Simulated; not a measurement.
# Charge state 0 of V_Sr in SrO (Fm-3m)

One charge state (0) of a vacancy in SrO (Fm-3m), run in a cell of 54 host atoms with 1 Sr taken out.

Calculated with an electronic-structure code; plane-wave PAW DFT, r2SCAN; relaxation and single points of a defect supercell.

**1. Starting point**

The cell holds 53 atoms: 26 Sr and 27 O. Cell: a = 10.782 Å, b = 10.782 Å, c = 10.782 Å, α = 60.0°, β = 60.0°, γ = 60.0°. It derives from SrO (space group Fm-3m). Nearest the centre at fractional (0.500, 0.500, 0.500): O29 at 2.54 Å, O45 at 2.54 Å, O35 at 2.54 Å, O51 at 2.54 Å, O47 at 2.54 Å, O33 at 2.54 Å, Sr9 at 3.59 Å, Sr11 at 3.59 Å.

Structure file:

```xyz
53
Lattice="0.0000 7.6243 7.6243 7.6243 0.0000 7.6243 7.6243 7.6243 0.0000" Properties=species:S:1:pos:R:3 pbc="T T T"
Sr    2.5414    2.5414    2.5414
O     0.0000    0.0000    0.0000
Sr    5.0829    5.0829    2.5414
O     2.5414    2.5414    0.0000
Sr    7.6243    7.6243    2.5414
O     5.0829    5.0829    0.0000
Sr    5.0829    2.5414    5.0829
O     2.5414    0.0000    2.5414
Sr    7.6243    5.0829    5.0829
O     5.0829    2.5414    2.5414
Sr   10.1657    7.6243    5.0829
O     7.6243    5.0829    2.5414
Sr    7.6243    2.5414    7.6243
O     5.0829    0.0000    5.0829
Sr   10.1657    5.0829    7.6243
O     7.6243    2.5414    5.0829
Sr   12.7072    7.6243    7.6243
O    10.1657    5.0829    5.0829
Sr    2.5414    5.0829    5.0829
O     0.0000    2.5414    2.5414
Sr    5.0829    7.6243    5.0829
O     2.5414    5.0829    2.5414
Sr    7.6243   10.1657    5.0829
O     5.0829    7.6243    2.5414
Sr    5.0829    5.0829    7.6243
O     2.5414    2.5414    5.0829
O     5.0829    5.0829    5.0829
Sr   10.1657   10.1657    7.6243
O     7.6243    7.6243    5.0829
Sr    7.6243    5.0829   10.1657
O     5.0829    2.5414    7.6243
Sr   10.1657    7.6243   10.1657
O     7.6243    5.0829    7.6243
Sr   12.7072   10.1657   10.1657
O    10.1657    7.6243    7.6243
Sr    2.5414    7.6243    7.6243
O     0.0000    5.0829    5.0829
Sr    5.0829   10.1657    7.6243
O     2.5414    7.6243    5.0829
Sr    7.6243   12.7072    7.6243
O     5.0829   10.1657    5.0829
Sr    5.0829    7.6243   10.1657
O     2.5414    5.0829    7.6243
Sr    7.6243   10.1657   10.1657
O     5.0829    7.6243    7.6243
Sr   10.1657   12.7072   10.1657
O     7.6243   10.1657    7.6243
Sr    7.6243    7.6243   12.7072
O     5.0829    5.0829   10.1657
Sr   10.1657   10.1657   12.7072
O     7.6243    7.6243   10.1657
Sr   12.7072   12.7072   12.7072
O    10.1657   10.1657   10.1657
```

Known beforehand: the electronic dielectric constant, 3.86, and the static one, 21.43, computed on the host (DFPT, PBEsol, on the r2SCAN cell), and a cell off the functional's own equilibrium shifts the ionic part.

The relaxed host is scaled by −1.5 % along all axes; the dielectric constants are those of the unstrained host.

The cell's shortest repeat is 10.8 Å.

**2. Geometry, r2SCAN**

Random displacements of about 0.05 Å break the site symmetry at the start, so that the relaxation can reach a distorted minimum if there is one. Forces are taken at one point at (¼, ¼, ¼).

A first try with fixed occupations did not converge (60 cycles in all, 34 s). This run has a Fermi–Dirac width of 0.01 eV.

q0.relax_smeared/input.yaml

```yaml
crystal:
  lattice:
    - [0.0, 2.54143393, 2.54143393]
    - [2.54143393, 0.0, 2.54143393]
    - [2.54143393, 2.54143393, 0.0]
  atoms:
    - { symbol: Sr, position: [0.5, 0.5, 0.5] }
    - { symbol: O, position: [0.0, 0.0, 0.0] }
  supercell: [3, 3, 3]
  defects: [{ vacancy: 26 }]
basis:
  ecutwfc: 500
  xc_grid: 2
hamiltonian:
  xc: r2scan
  pseudopotentials: { kind: paw, paw: { folder: soft_1 } }
kpoints:
  mp_grid: { grid: [1, 1, 1], shift: [0.25, 0.25, 0.25] }
scf:
  occupations: { method: fermi_dirac, width: 0.01 }
  max_iter: 60
output:
  forces: true
  charged_corrections: { epsilon: 3.86, static_epsilon: 21.43 }
relax:
  f_tol: 0.02
  max_steps: 80
  random_displacement: { amplitude: 0.05, seed: 4048 }
checkpoint:
  write: "../q0.relax_smeared.run"
  compress: false
  write_wavefunctions: true
  write_every: 100000
```

Started as:

```sh
> dft run input.yaml --threads 8 --pin off --max-ram 15073MiB --backend cpu --events-out ev --progress --plain --runs-dir out
```

Numbers of over 12 decimals in the logs are rounded to 6 here.

The program printed:

```text
[... repeated set-up lines and file paths are left out, and long positions are rounded to six places ...]
Engine: dft, aarch64-unknown-linux-gnu
Pseudopotentials: kind: paw
Pseudopotential: Sr, paw, valence charge 10, recommended cutoff 500 eV (meta_gga), soft_1/Sr.paw
Pseudopotential: O, paw, valence charge 6, recommended cutoff 500 eV (meta_gga), soft_1/O.paw
Functional definition: r2SCAN
  parameter k0 = 0.174
  parameter k1 = 0.065
  parameter a1 = 4.9479
  exchange = r2scan_x(k0 = k0, k1 = k1, a1 = a1)
  correlation = r2scan_c
Crystal: 53 atoms, lattice volume = 886.401 Å³
Basis set: ecut = 500 eV, 22419 PW (Γ), exchange–correlation on 160×160×160 points (8 copies of the dense FFT grid, shifted against one another)
Bands: 264, of which v1, the nominal top of the filled ones, is band 211 counted from 1 (210 counted from 0)
Symmetry: 1 space group operations
k-points: 1
Non-local potential: Sr, projectors of the file, l = 0: 3, l = 1: 2, l = 2: 2
Non-local potential: O, projectors of the file, l = 0: 2, l = 1: 2, l = 2: 1
PAW form: soft (Blöchl's): semilocal exchange-correlation on the pseudo side does not see the compensation charge
PAW frozen core: Sr, regenerated for the run's functional (the file was generated under x = pbe(κ = 0.804, μ = 0.219515), c = pbe(β = 0.066725))
PAW frozen core: O, regenerated for the run's functional (the file was generated under x = pbe(κ = 0.804, μ = 0.219515), c = pbe(β = 0.066725))
PAW one-centre angular grid: Sr, 302 points (default); XC on 160 Gauss nodes
PAW one-centre angular grid: O, 302 points (default); XC on 160 Gauss nodes
Initial density: superposition of atomic densities (chi_scale 0.1, normalization cell, long waves kept (reshape's long-wave potential 0.26 eV rms))
Initial wavefunctions: pseudopotential atomic-orbital guess
Functional: x = r2scan, c = r2scan; τ floored in thin density (d = 2e-4 eV/Å³)
SCF iter   1: F=—  HF=-107868.397121 eV  |F-HF|=—  |Δ(HF+E_count)|=         —  Δρ=7.98e-2  dr2=5.79e1  dr2_τ=2.41e0  ethr=3.10e-3  ⟨swp⟩=10.0  Hψ=1453  notcnv=0  defer=37
preconditioner: auto → Resta (q_TF=auto, 2.411 Å⁻¹)  ε∞=3.4  [insulator: Δε(μ)=0.074 eV  Ē_g=15.458 eV  σ=0.010 eV  W_gap=0.95  n_scr=180 (ndim 8)  ℏωp=24.0 eV  f_vac=0.002  D(μ)=9.25/eV (n_scr^D=50)  ε∞_Penn≈3.4]
SCF iter   2: F=—  HF=-107867.263759 eV  |F-HF|=—  |Δ(HF+E_count)|=    1.13e0  Δρ=4.84e-2  dr2=2.45e1  dr2_τ=2.53e0  ethr=3.10e-3  ⟨swp⟩=3.0  Hψ=585  notcnv=0  defer=45
SCF iter   3: F=—  HF=-107865.530226 eV  |F-HF|=—  |Δ(HF+E_count)|=    1.73e0  Δρ=3.75e-2  dr2=1.67e1  dr2_τ=8.89e-1  ethr=3.10e-3  ⟨swp⟩=3.0  Hψ=477  notcnv=0  defer=46
SCF iter   4: F=—  HF=-107866.701896 eV  |F-HF|=—  |Δ(HF+E_count)|=    1.17e0  Δρ=4.35e-2  dr2=2.21e1  dr2_τ=1.35e0  ethr=3.10e-3  ⟨swp⟩=3.0  Hψ=583  notcnv=0  defer=46
SCF iter   5: F=—  HF=-107866.183316 eV  |F-HF|=—  |Δ(HF+E_count)|=   5.19e-1  Δρ=3.23e-2  dr2=1.33e1  dr2_τ=6.42e-1  ethr=3.10e-3  ⟨swp⟩=2.0  Hψ=496  notcnv=0  defer=46
SCF iter   6: F=—  HF=-107866.237279 eV  |F-HF|=—  |Δ(HF+E_count)|=   5.40e-2  Δρ=3.19e-2  dr2=1.29e1  dr2_τ=6.31e-1  ethr=3.10e-3  ⟨swp⟩=2.0  Hψ=339  notcnv=0  defer=46
SCF iter   7: F=—  HF=-107865.501061 eV  |F-HF|=—  |Δ(HF+E_count)|=   7.36e-1  Δρ=2.87e-2  dr2=1.05e1  dr2_τ=4.54e-1  ethr=3.06e-3  ⟨swp⟩=1.0  Hψ=218  notcnv=0  defer=46
SCF iter   8: F=—  HF=-107865.392265 eV  |F-HF|=—  |Δ(HF+E_count)|=   1.09e-1  Δρ=2.37e-2  dr2=6.89e0  dr2_τ=2.49e-1  ethr=2.49e-3  ⟨swp⟩=1.0  Hψ=304  notcnv=0  defer=46
SCF iter   9: F=—  HF=-107865.195916 eV  |F-HF|=—  |Δ(HF+E_count)|=   1.96e-1  Δρ=2.11e-2  dr2=5.93e0  dr2_τ=1.89e-1  ethr=1.63e-3  ⟨swp⟩=1.0  Hψ=218  notcnv=0  defer=46
SCF iter  10: F=—  HF=-107865.265323 eV  |F-HF|=—  |Δ(HF+E_count)|=   6.94e-2  Δρ=2.07e-2  dr2=5.50e0  dr2_τ=2.04e-1  ethr=1.41e-3  ⟨swp⟩=1.0  Hψ=218  notcnv=0  defer=46
SCF iter  11: F=—  HF=-107865.178747 eV  |F-HF|=—  |Δ(HF+E_count)|=   8.66e-2  Δρ=1.56e-2  dr2=3.44e0  dr2_τ=1.09e-1  ethr=1.30e-3  ⟨swp⟩=1.0  Hψ=218  notcnv=0  defer=46
SCF iter  12: F=—  HF=-107865.284162 eV  |F-HF|=—  |Δ(HF+E_count)|=   1.05e-1  Δρ=2.44e-2  dr2=8.14e0  dr2_τ=2.59e-1  ethr=8.15e-4  ⟨swp⟩=1.0  Hψ=304  notcnv=0  defer=46  recentre
SCF iter  13: F=—  HF=-107865.264065 eV  |F-HF|=—  |Δ(HF+E_count)|=   2.01e-2  Δρ=2.12e-2  dr2=5.86e0  dr2_τ=2.00e-1  ethr=8.15e-4  ⟨swp⟩=2.0  Hψ=258  notcnv=0  defer=46
SCF iter  14: F=—  HF=-107865.205054 eV  |F-HF|=—  |Δ(HF+E_count)|=   5.90e-2  Δρ=1.86e-2  dr2=4.39e0  dr2_τ=1.56e-1  ethr=8.15e-4  ⟨swp⟩=1.0  Hψ=218  notcnv=0  defer=46
SCF iter  15: F=—  HF=-107865.097746 eV  |F-HF|=—  |Δ(HF+E_count)|=   1.07e-1  Δρ=1.15e-2  dr2=1.80e0  dr2_τ=5.81e-2  ethr=8.15e-4  ⟨swp⟩=1.0  Hψ=218  notcnv=0  defer=46
SCF iter  16: F=—  HF=-107865.113725 eV  |F-HF|=—  |Δ(HF+E_count)|=   1.60e-2  Δρ=1.37e-2  dr2=2.31e0  dr2_τ=8.09e-2  ethr=4.27e-4  ⟨swp⟩=1.0  Hψ=218  notcnv=0  defer=46
SCF iter  17: F=—  HF=-107865.063423 eV  |F-HF|=—  |Δ(HF+E_count)|=   5.03e-2  Δρ=9.34e-3  dr2=1.09e0  dr2_τ=1.43e-2  ethr=4.27e-4  ⟨swp⟩=1.0  Hψ=218  notcnv=0  defer=46
SCF iter  18: F=—  HF=-107865.043168 eV  |F-HF|=—  |Δ(HF+E_count)|=   2.03e-2  Δρ=4.92e-3  dr2=3.00e-1  dr2_τ=1.24e-2  ethr=2.59e-4  ⟨swp⟩=1.0  Hψ=304  notcnv=0  defer=46
SCF iter  19: F=—  HF=-107865.036106 eV  |F-HF|=—  |Δ(HF+E_count)|=   7.06e-3  Δρ=3.23e-3  dr2=1.13e-1  dr2_τ=4.07e-3  ethr=7.10e-5  ⟨swp⟩=1.0  Hψ=218  notcnv=0  defer=46
SCF iter  20: F=—  HF=-107865.034736 eV  |F-HF|=—  |Δ(HF+E_count)|=   1.37e-3  Δρ=2.37e-3  dr2=6.68e-2  dr2_τ=2.86e-3  ethr=2.68e-5  ⟨swp⟩=1.0  Hψ=218  notcnv=0  defer=46
SCF iter  21: F=—  HF=-107865.035368 eV  |F-HF|=—  |Δ(HF+E_count)|=   6.32e-4  Δρ=2.60e-3  dr2=8.54e-2  dr2_τ=1.58e-3  ethr=1.58e-5  ⟨swp⟩=1.0  Hψ=218  notcnv=0  defer=46
SCF iter  22: F=—  HF=-107865.033369 eV  |F-HF|=—  |Δ(HF+E_count)|=   2.00e-3  Δρ=5.48e-4  dr2=3.51e-3  dr2_τ=2.28e-4  ethr=1.58e-5  ⟨swp⟩=1.0  Hψ=218  notcnv=0  defer=46
SCF iter  23: F=—  HF=-107865.035180 eV  |F-HF|=—  |Δ(HF+E_count)|=   1.81e-3  Δρ=9.55e-4  dr2=1.12e-2  dr2_τ=4.15e-4  ethr=8.31e-7  ⟨swp⟩=2.0  Hψ=219  notcnv=0  defer=46
SCF iter  24: F=—  HF=-107865.035016 eV  |F-HF|=—  |Δ(HF+E_count)|=   1.64e-4  Δρ=4.67e-4  dr2=2.55e-3  dr2_τ=1.06e-4  ethr=8.31e-7  ⟨swp⟩=1.0  Hψ=218  notcnv=0  defer=46
SCF iter  25: F=—  HF=-107865.035028 eV  |F-HF|=—  |Δ(HF+E_count)|=   1.14e-5  Δρ=4.03e-4  dr2=2.19e-3  dr2_τ=1.06e-4  ethr=6.04e-7  ⟨swp⟩=1.0  Hψ=218  notcnv=0  defer=46
SCF iter  26: F=—  HF=-107865.035000 eV  |F-HF|=—  |Δ(HF+E_count)|=   2.80e-5  Δρ=2.87e-4  dr2=1.03e-3  dr2_τ=2.28e-5  ethr=5.20e-7  ⟨swp⟩=1.0  Hψ=218  notcnv=0  defer=46
[...]
SCF 1 converged in 29 iterations: F = -107865.034984 eV  dr2 = 8.24e-6
  greatest PAW one-centre occupation: 0.989 electrons in one spin orbital (limit 2), on the Sr atom at site 47 (counted from 0), in its partial waves of l = 0
relax step   1: F+E_penalty+E_count = -107865.03498428 eV  Δ(F+E_penalty+E_count) = +0.000e0 eV  max|allowed force component| = 1.421e0 eV/Å  Δτ_max = 0.0000 Å  (29 SCF iters, dr2 threshold 1.00e-5 eV, accepted)
[... the SCF cycles and remarks between the steps are left out from here to the last step ...]
relax step   2: F+E_penalty+E_count = -107866.40125312 eV  Δ(F+E_penalty+E_count) = -1.366e0 eV  max|allowed force component| = 4.276e-1 eV/Å  Δτ_max = 0.1949 Å  (18 SCF iters, dr2 threshold 1.00e-4 eV, accepted)
relax step   3: F+E_penalty+E_count = -107866.54992019 eV  Δ(F+E_penalty+E_count) = -1.487e-1 eV  max|allowed force component| = 4.526e-2 eV/Å  Δτ_max = 0.0412 Å  (14 SCF iters, dr2 threshold 1.14e-5 eV, accepted)
SCF iter   1: F=—  HF=-107866.548673 eV  |F-HF|=—  |Δ(HF+E_count)|=         —  Δρ=7.35e-4  dr2=7.93e-3  dr2_τ=9.47e-3  ethr=2.21e-5  ⟨swp⟩=7.0  Hψ=612  notcnv=0  defer=45
SCF iter   2: F=—  HF=-107866.549800 eV  |F-HF|=—  |Δ(HF+E_count)|=   1.13e-3  Δρ=5.17e-4  dr2=4.31e-3  dr2_τ=5.64e-5  ethr=1.88e-6  ⟨swp⟩=3.0  Hψ=464  notcnv=0  defer=45
SCF iter   3: F=—  HF=-107866.549662 eV  |F-HF|=—  |Δ(HF+E_count)|=   1.38e-4  Δρ=3.96e-4  dr2=3.05e-3  dr2_τ=2.58e-5  ethr=1.02e-6  ⟨swp⟩=1.0  Hψ=219  notcnv=0  defer=45
SCF iter   4: F=—  HF=-107866.549504 eV  |F-HF|=—  |Δ(HF+E_count)|=   1.58e-4  Δρ=2.99e-4  dr2=1.70e-3  dr2_τ=1.06e-5  ethr=7.22e-7  ⟨swp⟩=1.0  Hψ=219  notcnv=0  defer=45
SCF iter   5: F=—  HF=-107866.549396 eV  |F-HF|=—  |Δ(HF+E_count)|=   1.08e-4  Δρ=2.32e-4  dr2=9.79e-4  dr2_τ=7.00e-6  ethr=4.02e-7  ⟨swp⟩=1.0  Hψ=219  notcnv=0  defer=45
SCF iter   6: F=—  HF=-107866.549292 eV  |F-HF|=—  |Δ(HF+E_count)|=   1.04e-4  Δρ=1.70e-4  dr2=4.32e-4  dr2_τ=4.09e-6  ethr=2.32e-7  ⟨swp⟩=1.0  Hψ=219  notcnv=0  defer=45
SCF iter   7: F=—  HF=-107866.549300 eV  |F-HF|=—  |Δ(HF+E_count)|=   8.20e-6  Δρ=6.95e-5  dr2=6.43e-5  dr2_τ=9.79e-7  ethr=1.02e-7  ⟨swp⟩=2.0  Hψ=296  notcnv=0  defer=45
SCF iter   8: F=—  HF=-107866.550912 eV  |F-HF|=—  |Δ(HF+E_count)|=   1.61e-3  Δρ=4.45e-5  dr2=3.40e-5  dr2_τ=2.54e-7  ethr=1.52e-8  ⟨swp⟩=2.0  Hψ=221  notcnv=0  defer=45
SCF iter   9: F=—  HF=-107866.550910 eV  |F-HF|=—  |Δ(HF+E_count)|=   1.85e-6  Δρ=2.82e-5  dr2=1.45e-5  dr2_τ=1.01e-7  ethr=8.06e-9  ⟨swp⟩=1.0  Hψ=219  notcnv=0  defer=45
SCF iter  10: F=—  HF=-107866.550909 eV  |F-HF|=—  |Δ(HF+E_count)|=   1.20e-6  Δρ=1.17e-5  dr2=2.64e-6  dr2_τ=2.80e-8  ethr=3.43e-9  ⟨swp⟩=2.0  Hψ=296  notcnv=0  defer=45
SCF iter  11: F=—  HF=-107866.550909 eV  |F-HF|=—  |Δ(HF+E_count)|=   1.62e-7  Δρ=6.08e-6  dr2=6.17e-7  dr2_τ=7.93e-9  ethr=6.25e-10  ⟨swp⟩=1.0  Hψ=219  notcnv=0  defer=45
SCF iter  12: F=—  HF=-107866.550909 eV  |F-HF|=—  |Δ(HF+E_count)|=   2.84e-8  Δρ=3.81e-6  dr2=2.62e-7  dr2_τ=2.98e-9  ethr=1.46e-10  ⟨swp⟩=2.0  Hψ=405  notcnv=0  defer=45
SCF iter  13: F=-107866.550908 eV  HF=-107866.550909 eV  |F-HF|=7.00e-8  |Δ(HF+E_count)|=   2.38e-8  Δρ=2.10e-6  dr2=7.83e-8  dr2_τ=1.04e-9  ethr=2.37e-11  ⟨swp⟩=3.0  Hψ=856  notcnv=0
SCF 4 converged in 13 iterations: F = -107866.550908 eV  dr2 = 7.83e-8
relax step   4: F+E_penalty+E_count = -107866.55090844 eV  Δ(F+E_penalty+E_count) = -9.883e-4 eV  max|allowed force component| = 3.662e-3 eV/Å  Δτ_max = 0.0041 Å  (13 SCF iters, accepted)
NSCF: frozen V_eff on 1 k-points
the band table was solved once a step of the walk had ended and its energy, with any forces and stress, was formed, with the checks that follow a solve (1284 applications of the Hamiltonian). They found nothing against the state; [...]
iter 1 solved again at ethr=1.86e-11 eV; its pass at ethr=3.10e-3 eV (dr2=7.86e-8 eV) is discarded
SCF iter   1: F=—  HF=-107866.550909 eV  |F-HF|=—  |Δ(HF+E_count)|=         —  Δρ=2.10e-6  dr2=7.83e-8  dr2_τ=1.04e-9  ethr=1.86e-11  ⟨swp⟩=1.0  Hψ=734  notcnv=0
SCF iter   2: F=-107866.550908 eV  HF=-107866.550909 eV  |F-HF|=4.88e-8  |Δ(HF+E_count)|=   2.69e-9  Δρ=1.66e-6  dr2=5.28e-8  dr2_τ=5.27e-10  ethr=1.86e-11  ⟨swp⟩=3.0  Hψ=664  notcnv=0
SCF 5 converged in 2 iterations: F = -107866.550908 eV  dr2 = 5.28e-8
NSCF: frozen V_eff on 1 k-points
the band table was solved once a step of the walk had ended and its energy, with any forces and stress, was formed, with the checks that follow a solve (941 applications of the Hamiltonian). They found nothing against the state; [...]
SCF converged after 2 iterations
Free energy (F): -107866.550908 eV
Harris-Foulkes:  -107866.550909 eV  (|F-HF|=4.88e-8)
Internal energy: -107866.522721 eV  (E = F + TS)
E sigma→0 (E₀):  -107866.536815 eV
Entropy (-TS):   -0.028188 eV (-0.532 meV/atom)
Fermi energy:    7.453512 eV
--- Per-component energies (eV) ---
  E_band       = -1799.092069
  E_kinetic    = 10753.227182
  E_local      = -23900.782630  (includes V_loc(G=0)·N_el)
  E_nonlocal   = 7450.922679
  E_hartree    = 6551.453585
  E_xc         = -6270.400400
  E_vxc        = -7286.500418  (∫ρ·V_xc dr)
  E_paw        = -74950.769388  (= ΣΔE_a)
  E_vpaw       = -2336.717739  (= ΣTr[D̂ρ^β])
  E_aug_tail   = 0.007191  (compensation charges beyond the density's cutoff)
  E_vtau       = 417.844644  (kinetic-family band-sum trace: ∫τ·v_τ [+ j·A + Jᵃ·Aᵃ] dr)
  E_ewald      = -27495.521588
  E_core_change = -4.659352  (= ΣΔE_core)
  E_smearing   = -0.028188  (= −TS)
  E_closure    = -0.000000  (closes the sum)
  Σ components = -107866.550908   (vs F -107866.550908, Δ=0.00e0)
--- Forces (eV/Å), atoms counted from 1 ---
  atom   1  Sr    -0.00085957     0.00052949     0.00051832
  atom   2  O     -0.00003090    -0.00006992    -0.00011627
  [... 6 atoms left out ...]
  atom   9  Sr    -0.00063423     0.00181694     0.00082006
  [... 1 atom left out ...]
  atom  11  Sr    -0.00138446    -0.00024790     0.00056097
  [... 17 atoms left out ...]
  atom  29  O      0.00054000    -0.00007206    -0.00014620
  atom  30  Sr     0.00123591     0.00009252    -0.00014478
  [... 1 atom left out ...]
  atom  32  Sr    -0.00009957     0.00066216     0.00053152
  atom  33  O     -0.00072709     0.00037245    -0.00044106
  [... 1 atom left out ...]
  atom  35  O     -0.00023324    -0.00030498    -0.00077900
  [... 9 atoms left out ...]
  atom  45  O     -0.00015571    -0.00010377     0.00018714
  [... 1 atom left out ...]
  atom  47  O     -0.00109548     0.00030779    -0.00085148
  [... 3 atoms left out ...]
  atom  51  O     -0.00062936    -0.00059540    -0.00022468
  [... 2 atoms left out ...]
  max |Σ_I F_I| component: 4.00e-3 eV/Å
--- Band table (eV) ---
  k-point 0: bands = ["-25.6277", "-25.5686", "-25.5356", "-25.5318", [... 256 left out ...] "15.8731", "15.9308", "15.9527", "15.9529"]
--- Relaxed structure (4 steps of the walk, 4 accepted, 0 SCFs on fresh bases) ---
  F+E_penalty+E_count = -107866.55090844 eV   max|allowed force component| = 3.662e-3 eV/Å
  atoms:
    - { symbol: Sr, position: [0.166968, 0.166831, 0.166546] }
    - { symbol: O, position: [0.000289, 0.000123, -0.000168] }
    [... 6 atoms left out ...]
    - { symbol: Sr, position: [0.173132, 0.500170, 0.499867] }
    [... 1 atom left out ...]
    - { symbol: Sr, position: [0.173084, 0.500131, 0.827025] }
    [... 17 atoms left out ...]
    - { symbol: O, position: [0.320851, 0.320698, 0.679315] }
    - { symbol: Sr, position: [0.500289, 0.827293, 0.172651] }
    [... 1 atom left out ...]
    - { symbol: Sr, position: [0.500236, 0.827237, 0.499795] }
    - { symbol: O, position: [0.320843, 0.679626, 0.320400] }
    [... 1 atom left out ...]
    - { symbol: O, position: [0.320794, 0.679561, 0.679270] }
    [... 9 atoms left out ...]
    - { symbol: O, position: [0.679776, 0.320685, 0.320403] }
    [... 1 atom left out ...]
    - { symbol: O, position: [0.679714, 0.320657, 0.679267] }
    [... 3 atoms left out ...]
    - { symbol: O, position: [0.679721, 0.679564, 0.320348] }
    [... 2 atoms left out ...]
```

Run time: 70 s. Hardware: 8 threads of Arm Neoverse V2, shared host; peak memory 2.2 GiB.

Step by step:

| step | energy less that of the first step (eV) | largest force component (eV/Å) |
| --- | --- | --- |
| 1 | 0.0000 | 1.4208 |
| 2 | -1.3663 | 0.4276 |
| 3 | -1.5149 | 0.0453 |
| 4 | -1.5159 | 0.0037 |

The atoms that moved most (Å, from the sites as typed, ahead of the random displacement, the mean shift of all atoms taken out):

| atom | dx | dy | dz | length |
| --- | --- | --- | --- | --- |
| O51 | 0.000 | 0.000 | 0.195 | 0.195 |
| O35 | 0.195 | 0.000 | 0.000 | 0.195 |
| O33 | 0.001 | -0.195 | 0.000 | 0.195 |
| O45 | -0.195 | 0.001 | 0.000 | 0.195 |
| O47 | 0.000 | 0.195 | 0.000 | 0.195 |
| O29 | 0.000 | 0.000 | -0.195 | 0.195 |
| Sr28 | -0.048 | -0.048 | -0.001 | 0.068 |
| Sr32 | -0.048 | -0.001 | -0.048 | 0.068 |

The largest force component ends at 0.0037 eV/Å, within the tolerance of 0.02 eV/Å. The energy fell by 1.52 eV, counted from the randomly displaced start.

The atoms nearest to the centre after the run:

| atom | distance (Å) |
| --- | --- |
| O29 | 2.733 |
| O33 | 2.735 |
| O35 | 2.736 |
| O45 | 2.736 |
| O47 | 2.737 |
| O51 | 2.739 |
| Sr9 | 3.524 |
| Sr21 | 3.525 |
| Sr11 | 3.526 |
| Sr23 | 3.526 |
| Sr25 | 3.526 |
| Sr15 | 3.527 |
| Sr28 | 3.527 |
| Sr32 | 3.529 |
| Sr38 | 3.529 |
| Sr30 | 3.529 |

[end of part 1 of 2]

[Logs are printed without paths, hosts, clocks, repeated set-up lines and the standing remarks that a program may print on its own settings, such as how far it seeks lower states.]

[Hosts, paths, dates, database ids (printed as entryN), source tags and the programs' standing remarks are cut or masked in the printed files.]

[A defect's name tells the site on which it was built; relaxed atoms can leave that site.]

[For some hosts the program warned that the k-mesh of the response run may be too coarse for force constants and the static dielectric constant; such warnings are not shown here.]
